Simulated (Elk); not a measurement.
Planning a run of Elk 11.2.3 (patched build) on CsBr (Pm-3m). The input:

```
tasks
  320

xctype
  20

rgkmax
  8.5

gmaxvr
  18.0

lmaxapw
  10

lmaxo
  8

nxlo
  2

lorbcnd
  .true.

autolinengy
  .true.

tshift
  .false.

ngridk
  4 4 4

vkloff
  0.05 0.15 0.25

nempty
  10

swidth
  0.00551

scissor
  0.05925

gmaxrf
  1.5

wplot
  302 100 0
  0.0 0.5567

optcomp
  1 1
  2 2
  3 3

fxctype
  3

sppath
  './'

avec
  8.0993661701 0.0000000000 0.0000000000
  0.0000000000 8.0993661701 0.0000000000
  0.0000000000 0.0000000000 8.0993661701

atoms
  2
  'Cs.in'
  1
  0.0000000000 0.0000000000 0.0000000000
  'Br.in'
  1
  0.5000000000 0.5000000000 0.5000000000
```

The database entry behind the starting cell differs from later determinations by our own check (0.1 to 0.3 % short, probably kX units), so it need not match the best structure at ambient conditions.

```sh
OMP_NUM_THREADS=4 elk > log
```

How long will it take on 4 threads of Arm Neoverse V1, shared host, and how much memory?

It took 15 s; on shared hardware allow 7.6 s to 30 s. Peak host memory was 0.18 GiB.

[Paths, hosts, dates, memory and timing lines, banners, echoed tables and standing remarks are left out of the program output.]

[Logs are printed without paths, hosts, clocks, repeated set-up lines and the standing remarks that a program may print on its own settings, such as how far it seeks lower states.]

[Runs of the session that timed out or met a known fault of the program may be left out.]

[Hosts, paths, dates, database ids (printed as entryN), source tags and the programs' standing remarks are cut or masked in the printed files.]
